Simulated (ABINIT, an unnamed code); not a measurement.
# A GW run on TlBr (Pm-3m) in ABINIT, with inputs changed, part 2 of 2

Aim: change inputs of a GW run on TlBr (Pm-3m) and see what moves.

ABINIT 10.8.3.22 (patched build); PBE and many-body steps on it, plane waves. Known limits of the many-body steps: not at the basis limit; exchange with frozen shells missing; no spin-orbit coupling; coarse k mesh.

So far. Step 2 (Screening, 2×2×2 mesh, 51 bands, screening to 114.3 eV): Local fields lower ε∞ by 12 %. On a Γ-centred mesh this coarse the value itself is usually too large, while a short band sum pulls it down. Step 3 (Base): The gap on the mesh goes from 1.86 eV to 2.33 eV, a correction of +0.47 eV.

**5. Screening cutoff above the file's**

Level of this step: G0W0 on PBE, plane waves, norm-conserving pseudopotentials (ABINIT).

Contents of run.abi:

```
acell 3*1.0 Angstrom
rprim 
  3.980000000000 0.000000000000 0.000000000000
  0.000000000000 3.980000000000 0.000000000000
  0.000000000000 0.000000000000 3.980000000000
ntypat 2
znucl 81 35
natom 2
typat 1 2
xred 
  0.000000000000 0.000000000000 0.000000000000
  0.500000000000 0.500000000000 0.500000000000
pp_dirpath "pseudos"
pseudos "Tl.upf, Br.upf"
ecut 27
ngkpt 2 2 2
nshiftk 1
shiftk 0 0 0
kptopt 1
chksymbreak 0
istwfk *1
occopt 1
irdwfk 1
optdriver 4
nband 51
gwcalctyp 0
ecutsigx 27
symsigma 1
nkptgw 2
kptgw 
  0.5000000000 0.0000000000 0.0000000000
  0.0000000000 0.0000000000 0.0000000000
bdgw 
  8 13
  8 12
ecuteps 16.8
irdscr 1
ppmodel 1
indata_prefix "in"
outdata_prefix "out"
tmpdata_prefix "tmp"
```

Launch:

```sh
> abinit run.abi > log
```

What it wrote:

```text
.Version 10.8.3.22 of ABINIT. v10.8.2 released Aug 2026.

 Symmetries : space group Pm -3 m (#221); Bravais cP (primitive cubic)
[... echo of the input left out ...]
== DATASET  1 ==================================================================
-   mpi_nproc: 1, omp_nthreads: -1 (-1 if OMP is not activated)

--- !DatasetInfo
iteration_state: {dtset: 1, }
dimensions: {natom: 2, nkpt: 4, mband: 51, nsppol: 1, nspinor: 1, nspden: 1, mpw: 2897, }
cutoff_energies: {ecut:  27.0, pawecutdg:  -1.0, }
electrons: {nelect:   2.00000000E+01, charge:   0.00000000E+00, occopt:   1.00000000E+00, tsmear:   1.00000000E-02, }

 SIGMA: Calculation of the GW corrections

 Based on a program developped by R.W. Godby, V. Olevano, G. Onida, and L. Reining.
 Incorporated in ABINIT by V. Olevano, G.-M. Rignanese, and M. Torrent.
.Using double precision arithmetic ; gwpc =  8

[... cell and pseudopotentials left out ...]
--------------------------------------------------------------------------------

 ==== K-mesh for the wavefunctions ====
 Number of points in the irreducible wedge :     4
[... list of points left out ...]
 Together with 48 symmetry operations and time-reversal symmetry
 yields     8 points in the full Brillouin Zone.

 ==== Q-mesh for screening function ====
 Number of points in the irreducible wedge :     4
[... list of points left out ...]
 Together with 48 symmetry operations and time-reversal symmetry
 yields     8 points in the full Brillouin Zone.

 vcoul_init : cutoff-mode = AUXILIARY_FUNCTION
 q-points for optical limit:   1
     1)      0.000010    0.000020    0.000030
 setmesh: FFT mesh size selected  =    36x   36x   36
          total number of points  =        46656

 Number of electrons calculated from density =   20.0000; Expected =   20.0000
[...]
number of omega for Sigma on real axis              0
 max omega for Sigma on real axis  [eV]           0.00
 zcut for avoiding poles [eV]                     0.10

 EPSILON^-1 parameters (SCR file):
 dimension of the eps^-1 matrix on file            179
 dimension of the eps^-1 matrix used               179
 number of plane-waves for wavefunctions          2897
 number of bands                                    51
 number of q-points in IBZ                           4
 number of frequencies                               2
 number of real frequencies                          1
 number of imag frequencies                          1

 matrix elements of self-energy operator (all in [eV])

 Perturbative Calculation

--- !SelfEnergy_ee
iteration_state: {dtset: 1, }
kpoint     : [   0.500,    0.000,    0.000, ]
spin       : 1
KS_gap     :    1.863
QP_gap     :    2.329
Delta_QP_KS:    0.466
data: !SigmaeeData |
     Band     E0 <VxcDFT>   SigX SigC(E0)      Z dSigC/dE  Sig(E)    E-E0       E
        8   1.391 -13.101 -16.613   3.283   0.781  -0.281 -13.279  -0.178   1.213
        9   1.391 -13.101 -16.613   3.283   0.781  -0.281 -13.279  -0.178   1.213
       10   2.190 -13.375 -15.870   2.209   0.793  -0.262 -13.601  -0.226   1.964
[...]
--- !SelfEnergy_ee
iteration_state: {dtset: 1, }
kpoint     : [   0.000,    0.000,    0.000, ]
spin       : 1
KS_gap     :    8.318
QP_gap     :    9.145
Delta_QP_KS:    0.827
data: !SigmaeeData |
     Band     E0 <VxcDFT>   SigX SigC(E0)      Z dSigC/dE  Sig(E)    E-E0       E
[...]
11   9.211  -7.982  -3.334  -3.988   0.812  -0.231  -7.446   0.536   9.747
       12   9.211  -7.982  -3.334  -3.988   0.812  -0.231  -7.446   0.536   9.747

== END DATASET(S) ==============================================================
================================================================================

 -outvars: echo values of variables after computation  --------
           etotal      0.0000000000E+00
            nband          51
             nkpt           4
          spgroup         221
 [... the other variables as echoed above ...]

 Calculation completed.
```

The run ended normally, though the input holds a fault or crude settings.

The fault put into this input: screening cutoff above the file's. It printed a gap of 2.33 eV, the value of the sound run: the program fell back on what its files hold, so an unchanged gap is no proof of convergence.

**6. The runs together**

```csv
run,mesh,bands,screening cutoff (eV),DFT gap (eV),gap on the mesh (eV),direct (eV),ε∞ used
base,2×2×2,51,114.3,1.863,2.330,2.330,15.96
smaller part of the screening matrix,2×2×2,51,57.1,1.863,2.286,2.286,15.96
```

**7. Outcome**

```
base                                 : 2.330 eV
smaller part of the screening matrix : 2.286 eV
known limits                         : not at the basis limit; exchange with frozen shells missing; no spin-orbit coupling; coarse k mesh
```

Smaller part of the screening matrix: −0.044 eV against base (keys changed: ecuteps). Bands and cutoff are finite, so the gap is not at the basis limit. The miss can reach some tenths of an eV and take either sign; the mesh is an error of its own. In the G0W0 runs levels were corrected at 2 k points alone, so a gap called «on the mesh» is the least over those, and an edge elsewhere would be missed. The 2×2×2 mesh is coarse for this cell, which bears on the long-range parts of exchange and screening. Where an edge is built on 6p states of lead, bismuth or thallium, scalar-relativistic gaps usually stand too wide, by a few tenths to over one eV. The norm-conserving file of at least one element keeps a d shell over frozen s and p shells of the same row. Exchange with those shells is missing from the self-energy, an error of 0.3 to 0.9 eV in cases checked, whose sign depends on which edge lies on those atoms. The many-body steps are scalar-relativistic: spin-orbit coupling is not in them.

[Paths, hosts, dates, memory and timing lines, banners, echoed tables and standing remarks are left out of the program output.]

[Logs are printed without paths, hosts, clocks, repeated set-up lines and the standing remarks that a program may print on its own settings, such as how far it seeks lower states.]

[Runs of the session that timed out or met a known fault of the program may be left out.]

[Hosts, paths, dates, database ids (printed as entryN), source tags and the programs' standing remarks are cut or masked in the printed files.]

[G0W0 gaps are taken among the corrected bands and points alone; a level outside them can change the order at an edge.]

[Where the unnamed code stands beside ABINIT at settings called matched, ABINIT's density can come from a denser mesh and the files from another edition; pairs whose starting gaps differed by over 0.03 eV were left out, so agreement reads better than it is.]
